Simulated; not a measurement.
# Magnetic state of HoB2C2 from several starts

Does HoB2C2 prefer parallel or opposed moments?

Program: an electronic-structure code. Level of theory: PBE with U = 6 eV on Ho f; plane-wave spin-polarised DFT, collinear, default PAW files, self-consistent single point. Results are calculated unless marked as measured.

In doubt: a part-filled 4f shell, where there is one, can sit in one of many states, so energies may not be the lowest and differences between runs may mislead.

## 1. The starting structure

It takes space group P4/mbm (No. 127, tetragonal). The conventional cell has a = 5.341 Å, b = 5.341 Å, c = 3.536 Å, α = 90.00°, β = 90.00°, γ = 90.00°. Nearest to Ho lie 8 C at 2.67 Å and 8 B at 2.72 Å. Nearest to B lie 3 C at 1.52 to 1.60 Å and 1 B at 2.08 Å and 4 Ho at 2.72 Å. Nearest to C lie 3 B at 1.52 to 1.60 Å and 1 C at 2.45 Å and 4 Ho at 2.67 Å. Farther neighbours are not listed.

Coordinates:

```cif
data_structure
_symmetry_space_group_name_H-M 'P 1'
_symmetry_Int_Tables_number 1
_cell_length_a 5.3414
_cell_length_b 5.3414
_cell_length_c 3.5361
_cell_angle_alpha 90.000
_cell_angle_beta 90.000
_cell_angle_gamma 90.000
_cell_volume 100.89
loop_
_atom_site_label
_atom_site_type_symbol
_atom_site_fract_x
_atom_site_fract_y
_atom_site_fract_z
_atom_site_occupancy
Ho1 Ho 0.00000 0.00000 0.00000 1
Ho2 Ho 0.50000 0.50000 0.00000 1
B3 B 0.36260 0.86260 0.50000 1
B4 B 0.13740 0.36260 0.50000 1
B5 B 0.63740 0.13740 0.50000 1
B6 B 0.86260 0.63740 0.50000 1
C7 C 0.16200 0.66200 0.50000 1
C8 C 0.33800 0.16200 0.50000 1
C9 C 0.83800 0.33800 0.50000 1
C10 C 0.66200 0.83800 0.50000 1
```

## 2. Order 1, typed as ferro ++

The first start has every moment pointing the same way.

File input.yaml:

```yaml
crystal:
  lattice:
    - [5.3414, 0.0, 0.0]
    - [0.0, 5.3414, 0.0]
    - [0.0, 0.0, 3.5361]
  atoms:
    - { symbol: Ho, position: [0.0, 0.0, 0.0], spin: 4.0 }
    - { symbol: Ho, position: [0.5, 0.5, 0.0], spin: 4.0 }
    - { symbol: B, position: [0.3626, 0.8626, 0.5] }
    - { symbol: B, position: [0.1374, 0.3626, 0.5] }
    - { symbol: B, position: [0.6374, 0.1374, 0.5] }
    - { symbol: B, position: [0.8626, 0.6374, 0.5] }
    - { symbol: C, position: [0.162, 0.662, 0.5] }
    - { symbol: C, position: [0.338, 0.162, 0.5] }
    - { symbol: C, position: [0.838, 0.338, 0.5] }
    - { symbol: C, position: [0.662, 0.838, 0.5] }
magnetization:
  spin_polarized: true
kpoints:
  mp_grid: { grid: [8, 8, 12] }
hamiltonian:
  xc: pbe
  hubbard: { sites: [{ species: Ho, l: f, u_eff: 6.0 }] }
scf:
  occupations: { method: fermi_dirac, width: 0.05 }
checkpoint:
  write: ground.run
  compress: false
  write_wavefunctions: false
  write_every: 100000
```

On the command line:

```sh
$ dft run input.yaml --threads 4 --pin off --max-ram 15360MiB --backend cpu --events-out ev --progress --plain --runs-dir out
```

Numbers of over 12 decimals in the logs are rounded to 6 here.

The program printed:

```text
Ho: projections on atomic orbitals take those of the free atom [Kr 4d10] 4f11 5s2 5p6 5d0 6s2, of charge +0.00 (hamiltonian.pseudopotentials.projection_atoms); the dataset's partial waves leave at most 4.5e-4 of an orbital's norm unspanned inside its sphere
B: projections on atomic orbitals take those of the free atom [He] 2s2 2p1, of charge +0.00 (hamiltonian.pseudopotentials.projection_atoms); the dataset's partial waves leave at most 3.0e-9 of an orbital's norm unspanned inside its sphere
C: projections on atomic orbitals take those of the free atom [He] 2s2 2p2, of charge +0.00 (hamiltonian.pseudopotentials.projection_atoms); the dataset's partial waves leave at most 3.7e-9 of an orbital's norm unspanned inside its sphere
Engine: dft, aarch64-unknown-linux-gnu
Pseudopotentials: kind: paw
Pseudopotential: Ho, paw, valence charge 21, recommended cutoff 420 eV (normal), Ho.paw
Pseudopotential: B, paw, valence charge 3, recommended cutoff 420 eV (normal), B.paw
Pseudopotential: C, paw, valence charge 4, recommended cutoff 420 eV (normal), C.paw
Functional definition: PBE
  parameter kappa = 0.804
  parameter beta = 0.066725
  exchange = pbe_x(kappa = kappa, mu = beta*pi^2/3)
  correlation = pbe_c(beta = beta)
Crystal: 10 atoms, lattice volume = 100.887 Å³
Basis set: ecut = 420 eV, 1947 PW (Γ)
Bands: 53, of which v1, the nominal top of the filled ones, is band 35 counted from 1 (34 counted from 0)
Symmetry: 16 space group operations
Space group: P4/mbm (ITA 127), of the structure as read, at distance tolerance 4.7e-5 Å
Magnetic group: BNS 127.387 (UNI 1047), of the structure as read, at distance tolerance 4.7e-5 Å
k-points: 105 of 768
Non-local potential: Ho, projectors of the file, l = 0: 3, l = 1: 2, l = 2: 2, l = 3: 3
Non-local potential: B, projectors of the file, l = 0: 2, l = 1: 2, l = 2: 1
Non-local potential: C, projectors of the file, l = 0: 2, l = 1: 2, l = 2: 1
PAW form: soft (Blöchl's): semilocal exchange-correlation on the pseudo side does not see the compensation charge
PAW one-centre angular grid: Ho, 590 points (default); XC on 64 Gauss nodes
PAW one-centre angular grid: B, 110 points (default); XC on 64 Gauss nodes
PAW one-centre angular grid: C, 110 points (default); XC on 64 Gauss nodes
Initial density: superposition of atomic densities (chi_scale 0.1, normalization cell, long waves kept (reshape's long-wave potential 0.00 eV rms))
Initial wavefunctions: pseudopotential atomic-orbital guess
Functional: x = pbe(κ = 0.804, μ = 0.219515), c = pbe(β = 0.066725)
SCF iter   1: F=—  HF=-24270.516747 eV  |F-HF|=—  |Δ(HF+E_count)|=         —  Δρ=7.17e-2 (↑4.58e-2 ↓7.17e-2)  dr2=1.17e1  dr2_m=1.09e0  M=7.890 μB ∫|m|=7.945 μB  β_m=0.30  ethr=3.10e-3  ⟨swp⟩=6.0  Hψ=43121  notcnv=0  defer=872
preconditioner: auto → Kerker (q_TF=auto, 2.567 Å⁻¹)  [metal: Δε(μ)=0.012 eV  Ē_g=13.837 eV  σ=0.050 eV  W_gap=0.06  n_scr=30 (ndim 8)  ℏωp=30.0 eV  f_vac=0.000  D(μ)=1.71/eV (n_scr^D=8)]
spin=Collinear: Kerker preconditioning applied to the charge; magnetization (m = ρ↑ − ρ↓) channel mixes plain (no charge-response kernel on spin).
SCF iter   2: F=—  HF=-24269.535852 eV  |F-HF|=—  |Δ(HF+E_count)|=   9.81e-1  Δρ=5.30e-2 (↑3.43e-2 ↓5.30e-2)  dr2=6.17e0  dr2_m=7.00e-1  M=7.980 μB ∫|m|=8.032 μB  β_m=0.65  ethr=3.10e-3  ⟨swp⟩=2.4  Hψ=18712  notcnv=0  defer=4
SCF iter   3: F=—  HF=-24269.122727 eV  |F-HF|=—  |Δ(HF+E_count)|=   4.13e-1  Δρ=1.32e-2 (↑1.20e-2 ↓1.32e-2)  dr2=5.11e-1  dr2_m=9.75e-4  M=8.144 μB ∫|m|=8.224 μB  β_m=0.57  ethr=3.10e-3  ⟨swp⟩=2.9  Hψ=24090  notcnv=0  defer=4
SCF iter   4: F=—  HF=-24268.741276 eV  |F-HF|=—  |Δ(HF+E_count)|=   3.81e-1  Δρ=3.86e-3 (↑3.86e-3 ↓3.69e-3)  dr2=5.95e-2  dr2_m=3.31e-4  M=8.150 μB ∫|m|=8.234 μB  β_m=0.65  ethr=7.29e-4  ⟨swp⟩=3.4  Hψ=25628  notcnv=0  defer=2
SCF iter   5: F=—  HF=-24268.749337 eV  |F-HF|=—  |Δ(HF+E_count)|=   8.06e-3  Δρ=1.88e-3 (↑1.75e-3 ↓1.88e-3)  dr2=1.97e-2  dr2_m=2.10e-4  M=8.136 μB ∫|m|=8.216 μB  β_m=0.83  ethr=8.50e-5  ⟨swp⟩=2.0  Hψ=20296  notcnv=0
SCF iter   6: F=—  HF=-24268.758924 eV  |F-HF|=—  |Δ(HF+E_count)|=   9.59e-3  Δρ=8.98e-4 (↑5.72e-4 ↓8.98e-4)  dr2=3.10e-3  dr2_m=4.62e-5  M=8.122 μB ∫|m|=8.199 μB  β_m=0.91  ethr=2.81e-5  ⟨swp⟩=2.0  Hψ=19863  notcnv=0
SCF iter   7: F=—  HF=-24268.761685 eV  |F-HF|=—  |Δ(HF+E_count)|=   2.76e-3  Δρ=6.78e-4 (↑2.14e-4 ↓6.78e-4)  dr2=7.69e-4  dr2_m=1.32e-4  M=8.105 μB ∫|m|=8.178 μB  β_m=0.96  ethr=4.43e-6  ⟨swp⟩=2.0  Hψ=19262  notcnv=0
SCF iter   8: F=—  HF=-24268.761079 eV  |F-HF|=—  |Δ(HF+E_count)|=   6.07e-4  Δρ=4.35e-4 (↑1.13e-4 ↓4.35e-4)  dr2=1.79e-4  dr2_m=3.59e-5  M=8.099 μB ∫|m|=8.172 μB  β_m=0.91  ethr=1.10e-6  ⟨swp⟩=2.0  Hψ=19500  notcnv=0
Symmetry: 8 space group operations
k-points: 147 of 768
Initial density: handed on by an earlier stage of this run
SCF iter   1: F=—  HF=-24268.815064 eV  |F-HF|=—  |Δ(HF+E_count)|=         —  Δρ=1.95e-2 (↑1.28e-4 ↓1.95e-2)  dr2=3.97e-2  dr2_m=8.77e-2  M=8.097 μB ∫|m|=8.167 μB  ethr=1.43e-6  ⟨swp⟩=8.1  Hψ=87165  notcnv=0  defer=2262
iteration 1: the SCF starts in the orbital order of the open f shells that the search before it chose, by its bands or by converging an SCF in each of two, with that order's moments; the next order that was found lies 0.5 meV higher
preconditioner: auto → Kerker (q_TF=auto, 2.567 Å⁻¹)  [metal: Δε(μ)=0.005 eV  Ē_g=14.435 eV  σ=0.050 eV  W_gap=0.02  n_scr=30 (ndim 8)  ℏωp=30.0 eV  f_vac=0.000  D(μ)=1.73/eV (n_scr^D=8)]
spin=Collinear: Kerker preconditioning applied to the charge; magnetization (m = ρ↑ − ρ↓) channel mixes plain (no charge-response kernel on spin).
SCF iter   2: F=—  HF=-24268.830180 eV  |F-HF|=—  |Δ(HF+E_count)|=   1.51e-2  Δρ=5.65e-4 (↑4.93e-4 ↓5.65e-4)  dr2=2.03e-3  dr2_m=9.33e-5  M=8.100 μB ∫|m|=8.170 μB  β_m=0.30  ethr=1.43e-6  ⟨swp⟩=3.2  Hψ=45833  notcnv=0
SCF iter   3: F=—  HF=-24268.829962 eV  |F-HF|=—  |Δ(HF+E_count)|=   2.18e-4  Δρ=4.25e-4 (↑4.25e-4 ↓3.29e-4)  dr2=1.20e-3  dr2_m=4.57e-5  M=8.101 μB ∫|m|=8.173 μB  β_m=0.58  ethr=1.43e-6  ⟨swp⟩=2.0  Hψ=21840  notcnv=0  defer=1
SCF iter   4: F=—  HF=-24268.829953 eV  |F-HF|=—  |Δ(HF+E_count)|=   8.27e-6  Δρ=1.41e-4 (↑9.42e-5 ↓1.41e-4)  dr2=8.73e-5  dr2_m=2.25e-6  M=8.104 μB ∫|m|=8.176 μB  β_m=0.52  ethr=1.43e-6  ⟨swp⟩=2.0  Hψ=23167  notcnv=0  defer=1
SCF iter   5: F=—  HF=-24268.829855 eV  |F-HF|=—  |Δ(HF+E_count)|=         —  Δρ=7.16e-5 (↑5.98e-5 ↓7.16e-5)  dr2=2.45e-5  dr2_m=4.20e-7  M=8.105 μB ∫|m|=8.178 μB  β_m=0.52  ethr=1.25e-7  ⟨swp⟩=2.0  Hψ=27164  notcnv=0  defer=2
Mixer restart at iter 5: flushing history
SCF iter   6: F=—  HF=-24268.829852 eV  |F-HF|=—  |Δ(HF+E_count)|=   3.22e-6  Δρ=3.92e-5 (↑3.49e-5 ↓3.92e-5)  dr2=1.07e-5  dr2_m=1.57e-7  M=8.106 μB ∫|m|=8.179 μB  β_m=0.76  ethr=3.50e-8  ⟨swp⟩=1.1  Hψ=15996  notcnv=0  defer=2
SCF iter   7: F=—  HF=-24268.829852 eV  |F-HF|=—  |Δ(HF+E_count)|=   1.22e-7  Δρ=1.34e-5 (↑1.22e-5 ↓1.34e-5)  dr2=1.69e-6  dr2_m=2.77e-8  M=8.106 μB ∫|m|=8.179 μB  β_m=0.78  ethr=1.53e-8  ⟨swp⟩=2.0  Hψ=25554  notcnv=0  defer=2
SCF iter   8: F=—  HF=-24268.829852 eV  |F-HF|=—  |Δ(HF+E_count)|=   6.91e-8  Δρ=2.25e-5 (↑1.63e-5 ↓2.25e-5)  dr2=1.49e-6  dr2_m=1.15e-8  M=8.106 μB ∫|m|=8.179 μB  β_m=0.74  ethr=2.41e-9  ⟨swp⟩=2.0  Hψ=25892  notcnv=0  defer=2
SCF iter   9: F=—  HF=-24268.829851 eV  |F-HF|=—  |Δ(HF+E_count)|=   5.24e-7  Δρ=6.70e-6 (↑5.52e-6 ↓6.70e-6)  dr2=2.85e-7  dr2_m=8.31e-10  M=8.106 μB ∫|m|=8.179 μB  β_m=0.76  ethr=2.13e-9  ⟨swp⟩=2.7  Hψ=26614  notcnv=0  defer=2
SCF iter  10: F=-24268.829851 eV  HF=-24268.829851 eV  |F-HF|=1.72e-8  |Δ(HF+E_count)|=   6.31e-8  Δρ=2.23e-6 (↑1.87e-6 ↓2.23e-6)  dr2=4.39e-8  dr2_m=1.90e-10  M=8.106 μB ∫|m|=8.179 μB  ethr=1.43e-10  ⟨swp⟩=3.6  Hψ=49951  notcnv=0
SCF 1 converged in 10 iterations: F = -24268.829851 eV  dr2 = 4.39e-8
  greatest PAW one-centre occupation: 0.995 electrons in one spin orbital (limit 2), on the Ho atom at site 1 (counted from 0), in its partial waves of l = 0
the search or the solves at the SCF's close seem to have found levels that the self-consistency loop had missed (the run counts 1). By its estimate they hold under 1e-12 electrons; where the run keeps them, the occupations were computed again with them
SCF converged after 18 iterations (8 of them in the search for the orbital order of the open f shells)
Magnetization: 8.1060 μB (39.0530 up, 30.9470 down)
Absolute magnetization: 8.1663 μB (∫|ρ↑−ρ↓|, with the PAW one-centre terms)
Spin contamination: 0.0242 ħ² per cell (⟨S²⟩ above its minimum at these occupations)
Per-site moments (μB) at R_I (Å): [(3.993174, 1.101784), (3.993174, 1.101784), (-0.000999304, 0.625065), (0.000668433, 0.625065), (-0.000999304, 0.625065), (0.000668433, 0.625065), (-0.00288703, 0.625065), (-0.00379407, 0.625065), (-0.00288703, 0.625065), (-0.00379407, 0.625065)]
Free energy (F): -24268.829851 eV
Harris-Foulkes:  -24268.829851 eV  (|F-HF|=1.72e-8)
Internal energy: -24268.815225 eV  (E = F + TS)
E sigma→0 (E₀):  -24268.822538 eV
Entropy (-TS):   -0.014627 eV (-1.463 meV/atom)
Fermi energy:    14.133185 eV
--- Per-component energies (eV) ---
  E_band       = 98.320423
  E_kinetic    = 1325.895843
  E_local      = -7882.257185  (includes V_loc(G=0)·N_el)
  E_nonlocal   = 1356.117901
  E_hartree    = 3314.300718
  E_xc         = -725.070324
  E_vxc        = -857.017875  (∫ρ·V_xc dr)
  E_hubbard    = 0.504485  (on-site DFT+U / exact-exchange correction)
  E_vhub       = -59.144092  (the Hubbard potential's part of the band-sum identity)
  E_paw        = -14688.731225  (= ΣΔE_a)
  E_vpaw       = -413.879219  (= ΣTr[D̂ρ^β])
  E_aug_tail   = 0.000076  (compensation charges beyond the density's cutoff)
  E_ewald      = -6969.575514
  E_smearing   = -0.014627  (= −TS)
  E_closure    = -0.000000  (closes the sum)
  Σ components = -24268.829851   (vs F -24268.829851, Δ=0.00e0)
--- Band table (eV; the first three rows and the last of 294) ---
  k-point 0 ↑: bands = [... 31 lower, 9.3251, 10.7896, 10.7929, 11.3426, 12.0059, 12.0099, 12.3480, 12.9657, ... 14 higher]
  k-point 1 ↑: bands = [... 31 lower, 8.9996, 10.8001, 10.8030, 11.3855, 11.9165, 11.9897, 11.9935, 13.3100, ... 14 higher]
  k-point 2 ↑: bands = [... 31 lower, 8.2795, 10.8297, 10.8316, 11.0932, 11.5072, 11.9509, 11.9540, 13.7133, ... 14 higher]
  k-point 146 ↓: bands = [... 31 lower, 14.1736, 14.9180, 15.0119, 15.0467, 15.0476, 15.0575, 15.0841, 15.1443, ... 14 higher]
Occupation matrices written to <dir>
```

Wall time 1.9 min (4 threads of Arm Neoverse V1, shared host); peak memory 1.5 GiB; 7.4 min of CPU time.

In the SCF lines HF is the Harris–Foulkes energy and dr2 the Hartree energy of the density residual, in eV; the loop may stop once dr2 is under the threshold and the program's other checks hold. Hψ counts applications of the Hamiltonian.

Site moment by atom:

```csv
atom,site moment (μB)
Ho1,3.99
Ho2,3.99
B3,0.00
B4,0.00
B5,0.00
B6,0.00
C7,0.00
C8,0.00
C9,0.00
C10,0.00
```

The run ends ferromagnetic, with moments up to 3.99 μB.

## 3. Order 2, typed as antiferro +−

Opposed moments come next; the k mesh has the same density, so that energies compare.

To compare like with like, the orbital state of the lowest run so far is carried over.

File input.yaml:

```yaml
crystal:
  lattice:
    - [5.3414, 0.0, 0.0]
    - [0.0, 5.3414, 0.0]
    - [0.0, 0.0, 3.5361]
  atoms:
    - { symbol: Ho, position: [0.0, 0.0, 0.0], spin: 4.0 }
    - { symbol: Ho, position: [0.5, 0.5, 0.0], spin: -4.0 }
    - { symbol: B, position: [0.3626, 0.8626, 0.5] }
    - { symbol: B, position: [0.1374, 0.3626, 0.5] }
    - { symbol: B, position: [0.6374, 0.1374, 0.5] }
    - { symbol: B, position: [0.8626, 0.6374, 0.5] }
    - { symbol: C, position: [0.162, 0.662, 0.5] }
    - { symbol: C, position: [0.338, 0.162, 0.5] }
    - { symbol: C, position: [0.838, 0.338, 0.5] }
    - { symbol: C, position: [0.662, 0.838, 0.5] }
magnetization:
  spin_polarized: true
kpoints:
  mp_grid: { grid: [8, 8, 12] }
hamiltonian:
  xc: pbe
  hubbard:
    occupation_matrices:
      a0_more:
        matrix:
          - [0.9967, 0.0, 0.0, 0.0002, -0.0002, 0.0, 0.0]
          - [0.0, 0.9972, -0.0002, 0.0, 0.0, 0.0, -0.0001]
          - [0.0, -0.0002, 0.9968, 0.0, 0.0, -0.0002, -0.0001]
          - [0.0002, 0.0, 0.0, 0.9965, -0.0002, 0.0, 0.0]
          - [-0.0002, 0.0, 0.0, -0.0002, 0.9966, 0.0, 0.0]
          - [0.0, 0.0, -0.0002, 0.0, 0.0, 0.9966, 0.0003]
          - [0.0, -0.0001, -0.0001, 0.0, 0.0, 0.0003, 0.9963]
      a0_less:
        matrix:
          - [0.2882, 0.0, 0.0, 0.3527, -0.2684, 0.0, 0.0]
          - [0.0, 0.8992, -0.2562, 0.0, 0.0, -0.0306, -0.147]
          - [0.0, -0.2562, 0.2247, 0.0, 0.0, -0.2838, -0.1498]
          - [0.3527, 0.0, 0.0, 0.4678, -0.3329, 0.0, 0.0]
          - [-0.2684, 0.0, 0.0, -0.3329, 0.281, 0.0, 0.0]
          - [0.0, -0.0306, -0.2838, 0.0, 0.0, 0.6026, 0.3912]
          - [0.0, -0.147, -0.1498, 0.0, 0.0, 0.3912, 0.285]
      a1_more:
        matrix:
          - [0.9967, 0.0, 0.0, -0.0002, -0.0002, 0.0, 0.0]
          - [0.0, 0.9968, -0.0002, 0.0, 0.0, 0.0001, 0.0002]
          - [0.0, -0.0002, 0.9972, 0.0, 0.0, 0.0001, 0.0]
          - [-0.0002, 0.0, 0.0, 0.9965, 0.0002, 0.0, 0.0]
          - [-0.0002, 0.0, 0.0, 0.0002, 0.9966, 0.0, 0.0]
          - [0.0, 0.0001, 0.0001, 0.0, 0.0, 0.9963, 0.0003]
          - [0.0, 0.0002, 0.0, 0.0, 0.0, 0.0003, 0.9966]
      a1_less:
        matrix:
          - [0.2882, 0.0, 0.0, -0.3527, -0.2684, 0.0, 0.0]
          - [0.0, 0.2247, -0.2562, 0.0, 0.0, 0.1498, 0.2838]
          - [0.0, -0.2562, 0.8992, 0.0, 0.0, 0.147, 0.0306]
          - [-0.3527, 0.0, 0.0, 0.4678, 0.3329, 0.0, 0.0]
          - [-0.2684, 0.0, 0.0, 0.3329, 0.281, 0.0, 0.0]
          - [0.0, 0.1498, 0.147, 0.0, 0.0, 0.285, 0.3912]
          - [0.0, 0.2838, 0.0306, 0.0, 0.0, 0.3912, 0.6026]
    sites:
      - { site: 0, l: f, u_eff: 6.0, starting_ns: [{ spin: up, occupation_matrix: a0_more }, { spin: down, occupation_matrix: a0_less }] }
      - { site: 1, l: f, u_eff: 6.0, starting_ns: [{ spin: up, occupation_matrix: a1_less }, { spin: down, occupation_matrix: a1_more }] }
scf:
  occupations: { method: fermi_dirac, width: 0.05 }
  lower_state_search: "off"
checkpoint:
  write: ground.run
  compress: false
  write_wavefunctions: false
  write_every: 100000
```

The program printed:

```text
Warning: crystal.symmetry: narrowed to the stabiliser of the occupation matrices — unitary ops 8 → 4, anti-unitary 8 → 4; lowered by the specified shells (site 0, l: f), (site 1, l: f); largest admitted image defect 1.3e-15, smallest excluded 7.8e-1 — at a splitting's scale: the group the occupation matrices' own texture admits
[...]
Crystal: 10 atoms, lattice volume = 100.887 Å³
Basis set: ecut = 420 eV, 1947 PW (Γ)
Bands: 49, of which v1, the nominal top of the filled ones, is band 35 counted from 1 (34 counted from 0)
Symmetry: 4 space group operations
k-points: 238 of 768
[...]
Starting moments: Σ|m| = 8 μB on 2 of 10 sites
[...]
SCF iter   1: F=—  HF=-24270.278443 eV  |F-HF|=—  |Δ(HF+E_count)|=         —  Δρ=6.78e-2 (↑6.78e-2 ↓6.78e-2)  dr2=1.28e1  dr2_m=1.59e0  M=-0.000 μB ∫|m|=8.129 μB  β_m=1.00  ethr=3.10e-3  ⟨swp⟩=6.1  Hψ=98823  notcnv=0  defer=441
[...]
SCF iter  10: F=—  HF=-24268.829634 eV  |F-HF|=—  |Δ(HF+E_count)|=   4.41e-3  Δρ=3.22e-4 (↑3.22e-4 ↓3.22e-4)  dr2=2.52e-4  dr2_m=1.33e-6  M=0.000 μB ∫|m|=8.196 μB  β_m=0.30  ethr=2.57e-7  ⟨swp⟩=2.0  Hψ=36896  notcnv=0  defer=1280
[...]
spin-set hold released at iteration 10 (settled: charge residual and site-moment steps within their bounds): the magnetisation degrees of freedom join the quasi-Newton model from the next iteration; the mixer history was flushed
SCF iter  11: F=—  HF=-24268.831878 eV  |F-HF|=—  |Δ(HF+E_count)|=   2.24e-3  Δρ=2.73e-4 (↑2.73e-4 ↓2.73e-4)  dr2=1.97e-4  dr2_m=1.45e-6  M=0.000 μB ∫|m|=8.197 μB  β_m=0.65  ethr=2.57e-7  ⟨swp⟩=2.0  Hψ=23041  notcnv=0  defer=1280
[...]
SCF iter  18: F=-24268.834076 eV  HF=-24268.834076 eV  |F-HF|=8.34e-8  |Δ(HF+E_count)|=   4.91e-7  Δρ=1.83e-6 (↑1.79e-6 ↓1.83e-6)  dr2=4.25e-9  dr2_m=1.03e-9  M=-0.000 μB ∫|m|=8.199 μB  ethr=2.12e-11  ⟨swp⟩=4.0  Hψ=60613  notcnv=0
SCF 1 converged in 18 iterations: F = -24268.834076 eV  dr2 = 4.25e-9
[...]
SCF converged after 18 iterations
Magnetization: -0.0000 μB (35.0000 up, 35.0000 down)
Absolute magnetization: 8.1860 μB (∫|ρ↑−ρ↓|, with the PAW one-centre terms)
[...]
Per-site moments (μB) at R_I (Å): [(3.999951, 1.101784), (-3.999951, 1.101784), (-2.4665382795928603e-9, 0.625065), (-7.315338414021762e-10, 0.625065), (-2.4665382797183684e-9, 0.625065), (-7.31533828765874e-10, 0.625065), (1.060635775341996e-8, 0.625065), (1.0567731522239563e-8, 0.625065), (1.0606357636885314e-8, 0.625065), (1.05677315032128e-8, 0.625065)]
Free energy (F): -24268.834076 eV
[...]
Internal energy: -24268.820209 eV  (E = F + TS)
E sigma→0 (E₀):  -24268.827143 eV
Entropy (-TS):   -0.013868 eV (-1.387 meV/atom)
Fermi energy:    14.128846 eV
[...]
--- Specified on-site occupations, and those of the state reported ---
  electrons in the specified blocks: 20.0504 specified, 20.0521 found
  site 1 (l=f) ↑: largest change of an orbital's occupation 0.0018; electrons 3.0485 specified, 3.0494 found; spectral distance 0.0006
  site 0 (l=f) ↓: largest change of an orbital's occupation 0.0018; electrons 3.0485 specified, 3.0494 found; spectral distance 0.0006
[...]
Occupation matrices written to <dir>
```

The job ended after 68 s (4 threads; peak memory 2.1 GiB; 4.4 min of CPU time).

Site moment by atom:

```csv
atom,site moment (μB)
Ho1,4.00
Ho2,-4.00
B3,0.00
B4,0.00
B5,0.00
B6,0.00
C7,0.00
C8,0.00
C9,0.00
C10,0.00
```

The run ends antiferromagnetic, with moments up to 4.00 μB, 0.423 meV an atom below the first run in free energy.

(Part 1 of 2 ends here.)

[Logs and program files are shortened in this print: banners, set-up blocks, solver, clock and traceback lines can be left out without a mark of their own.]

[Logs are printed without paths, hosts, clocks, repeated set-up lines and the standing remarks that a program may print on its own settings, such as how far it seeks lower states.]

[Hosts, paths, dates, database ids (printed as entryN), source tags and the programs' standing remarks are cut or masked in the printed files.]

[Where a cell is said to come from a database of computed structures, the database is the Materials Project.]
